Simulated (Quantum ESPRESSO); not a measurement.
**NaI (Fm-3m): a volume series of phonon spectra**

Wanted: mode Grüneisen parameters of NaI and a free-energy fit over volumes.

What experiment has found for this phase:
- volume expansion coefficient 135 1e-6/K near room temperature (given in “Descriptors for thermal expansion in solids”, 2017, arXiv:1701.03966)

Method: DFT LDA, scalar-relativistic, plane waves, GBRV ultrasoft pseudopotentials, in Quantum ESPRESSO 7.5.

### Step 1. Set-up

Symmetry: Fm-3m, No. 225, cubic system. The conventional cell has a = 6.473 Å, b = 6.473 Å, c = 6.473 Å, α = 90.00°, β = 90.00°, γ = 90.00°. Nearest to Na lie 6 I at 3.24 Å. Nearest to I lie 6 Na at 3.24 Å. Farther neighbours and most contacts between anions are not listed.

### Step 2. A first coarse run

Before spending time, one coarse run tells the gap and the pressure of the starting cell.

Contents of probe.in:

```
&control
   calculation = 'scf'
   prefix = 'x'
   outdir = './tmp'
   pseudo_dir = './pseudo'
   tprnfor = .true.
   tstress = .true.
   verbosity = 'high'
/
&system
   ibrav = 0
   nat = 2
   ntyp = 2
   ecutwfc = 45.0
   ecutrho = 270.0
   occupations = 'smearing'
   smearing = 'gaussian'
   degauss = 0.01
/
&electrons
   conv_thr = 1.0d-07
   mixing_beta = 0.7
   electron_maxstep = 100
/
ATOMIC_SPECIES
 Na     22.9898  Na.upf
 I     126.9045  I.upf
CELL_PARAMETERS angstrom
     0.000000000    3.236400000    3.236400000
     3.236400000    0.000000000    3.236400000
     3.236400000    3.236400000    0.000000000
ATOMIC_POSITIONS crystal
 Na     0.000000000   0.000000000   0.000000000
 I      0.500000000   0.500000000   0.500000000
K_POINTS automatic
 6 6 6 0 0 0
```

Command:

```sh
> OMP_NUM_THREADS=1 mpirun -n 8 pw.x -nk 8 -in probe.in > probe.out
```

Log:

```text
Program PWSCF v.7.5

     This program is part of the open-source Quantum ESPRESSO suite
     for quantum simulation of materials; please cite
         "P. Giannozzi et al., J. Phys.:Condens. Matter 21 395502 (2009);
         "P. Giannozzi et al., J. Phys.:Condens. Matter 29 465901 (2017);
         "P. Giannozzi et al., J. Chem. Phys. 152 154105 (2020);
     in publications or presentations arising from this work. More details at

     Message from routine setup:
     using ibrav=0 with symmetry is DISCOURAGED, use correct ibrav instead

     G-vector sticks info
     --------------------
     sticks:   dense  smooth     PW     G-vecs:    dense   smooth      PW
     Sum        1393     925    283                34327    18643    3119

     Using Slab Decomposition

     bravais-lattice index     =            0
     lattice parameter (alat)  =       8.6492  a.u.
     unit-cell volume          =     457.5233 (a.u.)^3
     number of atoms/cell      =            2
     number of atomic types    =            2
     number of electrons       =        16.00
     number of Kohn-Sham states=           12
     kinetic-energy cutoff     =      45.0000  Ry
     charge density cutoff     =     270.0000  Ry
     scf convergence threshold =      1.0E-07
     mixing beta               =       0.7000
     number of iterations used =            8  plain     mixing
     Exchange-correlation= SLA  PZ   NOGX NOGC
                           (   1   1   0   0   0   0   0)

     celldm(1)=   8.649202  celldm(2)=   0.000000  celldm(3)=   0.000000
     celldm(4)=   0.000000  celldm(5)=   0.000000  celldm(6)=   0.000000

     crystal axes: (cart. coord. in units of alat)
               a(1) = (   0.000000   0.707107   0.707107 )
               a(2) = (   0.707107   0.000000   0.707107 )
               a(3) = (   0.707107   0.707107   0.000000 )

     reciprocal axes: (cart. coord. in units 2 pi/alat)
               b(1) = ( -0.707107  0.707107  0.707107 )
               b(2) = (  0.707107 -0.707107  0.707107 )
               b(3) = (  0.707107  0.707107 -0.707107 )

     PseudoPot. # 1 for Na read from file:
     ./pseudo/Na.upf
     Pseudo is Ultrasoft, Zval =  9.0
     Using radial grid of  819 points,  5 beta functions with:
                l(1) =   0
                l(2) =   0
                l(3) =   1
                l(4) =   1
                l(5) =   2
     Q(r) pseudized with  8 coefficients,  rinner =    1.250   1.250   1.250
                                                       1.250   1.250

     PseudoPot. # 2 for I  read from file:
     ./pseudo/I.upf
     Pseudo is Ultrasoft + core correction, Zval =  7.0
     Using radial grid of  893 points,  6 beta functions with:
                l(1) =   0
                l(2) =   0
                l(3) =   1
                l(4) =   1
                l(5) =   2
                l(6) =   2
     Q(r) pseudized with  8 coefficients,  rinner =    1.500   1.500   1.500
                                                       1.500   1.500

     atomic species   valence    mass     pseudopotential
     Na                9.00    22.98980     Na( 1.00)
     I                 7.00   126.90450     I ( 1.00)

     48 Sym. Ops., with inversion, found

                                    s                        frac. trans.

      isym =  1     identity

 cryst.   s( 1) = (     1          0          0      )
                  (     0          1          0      )
                  (     0          0          1      )

 cart.    s( 1) = (  1.0000000 -0.0000000  0.0000000 )
                  ( -0.0000000  1.0000000  0.0000000 )
                  ( -0.0000000  0.0000000  1.0000000 )

      isym =  2     180 deg rotation - cart. axis [0,0,1]

 cryst.   s( 2) = (     0          1         -1      )
                  (     1          0         -1      )
                  (     0          0         -1      )

 cart.    s( 2) = ( -1.0000000  0.0000000  0.0000000 )
                  (  0.0000000 -1.0000000  0.0000000 )
                  (  0.0000000 -0.0000000  1.0000000 )

      isym =  3     180 deg rotation - cart. axis [0,1,0]

 cryst.   s( 3) = (     0         -1          1      )
                  (     0         -1          0      )
                  (     1         -1          0      )

 cart.    s( 3) = ( -1.0000000 -0.0000000 -0.0000000 )
                  (  0.0000000  1.0000000 -0.0000000 )
                  (  0.0000000  0.0000000 -1.0000000 )

      isym =  4     180 deg rotation - cart. axis [1,0,0]

 cryst.   s( 4) = (    -1          0          0      )
                  (    -1          0          1      )
                  (    -1          1          0      )

 cart.    s( 4) = (  1.0000000  0.0000000 -0.0000000 )
                  ( -0.0000000 -1.0000000 -0.0000000 )
                  ( -0.0000000 -0.0000000 -1.0000000 )

      isym =  5     180 deg rotation - cart. axis [1,1,0]

 cryst.   s( 5) = (    -1          0          1      )
[...]
cart.    s( 5) = ( -0.0000000  1.0000000 -0.0000000 )
[...]
isym =  6     180 deg rotation - cart. axis [1,-1,0]

 cryst.   s( 6) = (     0         -1          0      )
[...]
cart.    s( 6) = (  0.0000000 -1.0000000 -0.0000000 )
[...]
isym =  7      90 deg rotation - cart. axis [0,0,-1]

 cryst.   s( 7) = (     0          1          0      )
[...]
cart.    s( 7) = (  0.0000000  1.0000000  0.0000000 )
[...]
isym =  8      90 deg rotation - cart. axis [0,0,1]

 cryst.   s( 8) = (     1          0         -1      )
[...]
cart.    s( 8) = ( -0.0000000 -1.0000000  0.0000000 )
[...]
isym =  9     180 deg rotation - cart. axis [1,0,1]

 cryst.   s( 9) = (    -1          1          0      )
[...]
cart.    s( 9) = (  0.0000000  0.0000000  1.0000000 )
[...]
isym = 10     180 deg rotation - cart. axis [-1,0,1]

 cryst.   s(10) = (     0          0         -1      )
[...]
cart.    s(10) = ( -0.0000000  0.0000000 -1.0000000 )
[...]
isym = 11      90 deg rotation - cart. axis [0,1,0]

 cryst.   s(11) = (     0          0          1      )
[...]
cart.    s(11) = ( -0.0000000 -0.0000000  1.0000000 )
[...]
isym = 12      90 deg rotation - cart. axis [0,-1,0]

 cryst.   s(12) = (     1         -1          0      )
[...]
cart.    s(12) = (  0.0000000 -0.0000000 -1.0000000 )
[...]
6.3276   8.7680   8.7680   9.9446

     occupation numbers
     1.0000   1.0000   1.0000   1.0000   1.0000   1.0000   1.0000   1.0000
     0.0000   0.0000   0.0000   0.0000

          k = 0.2357 0.0000-0.0000 (  2333 PWs)   bands (ev):

   -48.4272 -20.9254 -20.9247 -20.9247  -9.5611   0.7037   1.2519   1.2519
     5.9325   8.2583   9.3497   9.9057

     occupation numbers
     1.0000   1.0000   1.0000   1.0000   1.0000   1.0000   1.0000   1.0000
     0.0000   0.0000   0.0000   0.0000

          k = 0.3536 0.1179-0.1179 (  2337 PWs)   bands (ev):

   -48.4271 -20.9275 -20.9250 -20.9249  -9.4352  -0.0562   1.0454   1.0856
     6.7133   8.1040   8.5593   9.8898

     occupation numbers
     1.0000   1.0000   1.0000   1.0000   1.0000   1.0000   1.0000   1.0000
     0.0000   0.0000   0.0000   0.0000

          k =-0.2357-0.4714 0.4714 (  2342 PWs)   bands (ev):

   -48.4271 -20.9291 -20.9253 -20.9249  -9.3272  -0.5705   0.7807   1.0515
     6.9081   7.9760   9.3561   9.5651

     occupation numbers
     1.0000   1.0000   1.0000   1.0000   1.0000   1.0000   1.0000   1.0000
     0.0000   0.0000   0.0000   0.0000

          k =-0.1179-0.3536 0.3536 (  2347 PWs)   bands (ev):

   -48.4271 -20.9287 -20.9256 -20.9246  -9.3531  -0.4483   0.7045   1.1776
     7.0805   8.1186   9.2157   9.2936

     occupation numbers
     1.0000   1.0000   1.0000   1.0000   1.0000   1.0000   1.0000   1.0000
     0.0000   0.0000   0.0000   0.0000

          k = 0.0000-0.2357 0.2357 (  2325 PWs)   bands (ev):

[...]
occupation numbers
[...]
k = 0.4714 0.0000-0.0000 (  2357 PWs)   bands (ev):

[...]
occupation numbers
[...]
k =-0.1179-0.5893 0.5893 (  2330 PWs)   bands (ev):

[...]
occupation numbers
[...]
k =-0.0000-0.4714 0.4714 (  2315 PWs)   bands (ev):

[...]
occupation numbers
[...]
k =-0.7071 0.0000 0.0000 (  2346 PWs)   bands (ev):

   -48.4271 -20.9285 -20.9260 -20.9260  -9.2693  -0.4836   0.7071   0.7071
     5.7336   6.8564  11.0833  12.5034

     occupation numbers
     1.0000   1.0000   1.0000   1.0000   1.0000   1.0000   1.0000   1.0000
     0.0000   0.0000   0.0000   0.0000

          k =-0.2357-0.4714 0.7071 (  2336 PWs)   bands (ev):

   -48.4271 -20.9280 -20.9261 -20.9251  -9.3345  -0.2649   0.5289   0.9474
     7.1722   8.0553   8.2614  10.3193

     occupation numbers
     1.0000   1.0000   1.0000   1.0000   1.0000   1.0000   1.0000   1.0000
     0.0000   0.0000   0.0000   0.0000

          k =-0.1179-0.3536 0.5893 (  2328 PWs)   bands (ev):

   -48.4271 -20.9282 -20.9266 -20.9254  -9.2824  -0.2986   0.2639   0.8049
     7.2939   7.9180   9.1818   9.8107

     occupation numbers
     1.0000   1.0000   1.0000   1.0000   1.0000   1.0000   1.0000   1.0000
     0.0000   0.0000   0.0000   0.0000

          k =-0.7071 0.2357 0.0000 (  2326 PWs)   bands (ev):

   -48.4271 -20.9278 -20.9266 -20.9261  -9.2629  -0.2453   0.3341   0.5534
     6.6162   7.8140   9.8633   9.8958

     occupation numbers
     1.0000   1.0000   1.0000   1.0000   1.0000   1.0000   1.0000   1.0000
     0.0000   0.0000   0.0000   0.0000

     the Fermi energy is     3.9184 ev

!    total energy              =    -160.00789547 Ry
     estimated scf accuracy    <       0.00000002 Ry
     smearing contrib. (-TS)   =      -0.00000000 Ry
     internal energy E=F+TS    =    -160.00789547 Ry

     The total energy is F=E-TS. E is the sum of the following terms:
     one-electron contribution =     -85.42253348 Ry
     hartree contribution      =      46.80453160 Ry
     xc contribution           =     -61.43655406 Ry
     ewald contribution        =     -59.95333953 Ry

     convergence has been achieved in   6 iterations

     Forces acting on atoms (cartesian axes, Ry/au):

     atom    1 type  1   force =    -0.00000000    0.00000000    0.00000000
     atom    2 type  2   force =    -0.00000000    0.00000000   -0.00000000
     The non-local contrib.  to forces
     atom    1 type  1   force =     0.00000000    0.00000000    0.00000000
     atom    2 type  2   force =    -0.00000000   -0.00000000    0.00000000
     The ionic contribution  to forces
     atom    1 type  1   force =    -0.00000000   -0.00000000   -0.00000000
     atom    2 type  2   force =    -0.00000000    0.00000000   -0.00000000
     The local contribution  to forces
     atom    1 type  1   force =    -0.00000000    0.00000000    0.00000000
     atom    2 type  2   force =    -0.00000000    0.00000000    0.00000000
     The core correction contribution to forces
     atom    1 type  1   force =     0.00000000    0.00000000    0.00000000
     atom    2 type  2   force =    -0.00000000    0.00000000    0.00000000
     The Hubbard contrib.    to forces
     atom    1 type  1   force =     0.00000000    0.00000000    0.00000000
     atom    2 type  2   force =     0.00000000    0.00000000    0.00000000
     The SCF correction term to forces
     atom    1 type  1   force =     0.00000000   -0.00000000   -0.00000000
     atom    2 type  2   force =     0.00000000    0.00000000    0.00000000

     Total force =     0.000000     Total SCF correction =     0.000000

     Computing stress (Cartesian axis) and pressure

          total   stress  (Ry/bohr**3)                   (kbar)     P=      -16.30
  -0.00011078   0.00000000   0.00000000          -16.30        0.00        0.00
   0.00000000  -0.00011078   0.00000000            0.00      -16.30        0.00
   0.00000000   0.00000000  -0.00011078            0.00        0.00      -16.30

     kinetic stress (kbar)   5037.15     -0.00     -0.00
                               -0.00   5037.15     -0.00
                               -0.00     -0.00   5037.15

     local   stress (kbar)   9032.15     -0.00      0.00
                               -0.00   9032.15      0.00
                                0.00      0.00   9032.15

     nonloc. stress (kbar) -10389.39     -0.00     -0.00
                               -0.00 -10389.39     -0.00
                               -0.00     -0.00 -10389.39

     hartree stress (kbar)   5016.27      0.00     -0.00
                                0.00   5016.27      0.00
                               -0.00      0.00   5016.27

     exc-cor stress (kbar)  11492.74      0.00      0.00
                                0.00  11492.74      0.00
                                0.00      0.00  11492.74

     corecor stress (kbar) -13779.72     -0.00     -0.00
                               -0.00 -13779.72     -0.00
                               -0.00     -0.00 -13779.72

     ewald   stress (kbar)  -6425.50      0.00     -0.00
                                0.00  -6425.50      0.00
                               -0.00      0.00  -6425.50

     hubbard stress (kbar)      0.00      0.00      0.00
                                0.00      0.00      0.00
                                0.00      0.00      0.00

     DFT-D   stress (kbar)      0.00      0.00      0.00
[...]
XDM     stress (kbar)      0.00      0.00      0.00
[...]
dft-nl  stress (kbar)      0.00      0.00      0.00
                                0.00      0.00      0.00
                                0.00      0.00      0.00

     TS-vdW  stress (kbar)      0.00      0.00      0.00
                                0.00      0.00      0.00
                                0.00      0.00      0.00

     MDB     stress (kbar)      0.00      0.00      0.00
                                0.00      0.00      0.00
                                0.00      0.00      0.00

     3D-RISM stress (kbar)      0.00      0.00      0.00
                                0.00      0.00      0.00
                                0.00      0.00      0.00

     Writing all to output data dir ./tmp/x.save/ :
     XML data file, charge density, pseudopotentials, collected wavefunctions

   JOB DONE.
```

Wall time 10 s (8 MPI ranks of Intel Xeon at 2.50GHz (Skylake/Cascade Lake), shared host); 63 s of CPU time.

This step gave:

| Property | Result |
| --- | --- |
| volume per atom | 33.90 Å³ |
| pressure | -1.630 GPa |
| gap on the k-mesh | 3.326 eV |

The start is under -1.6 GPa at this level and looks like an insulator or semiconductor on this mesh.

[end of part 1 of 8]

[Logs are printed without paths, hosts, clocks, repeated set-up lines and the standing remarks that a program may print on its own settings, such as how far it seeks lower states.]

[Hosts, paths, dates, database ids (printed as entryN), source tags and the programs' standing remarks are cut or masked in the printed files.]

[A step with changed settings may run another functional than the one named; its input shows which.]

[Of the runs on displaced cells, only some may be shown.]
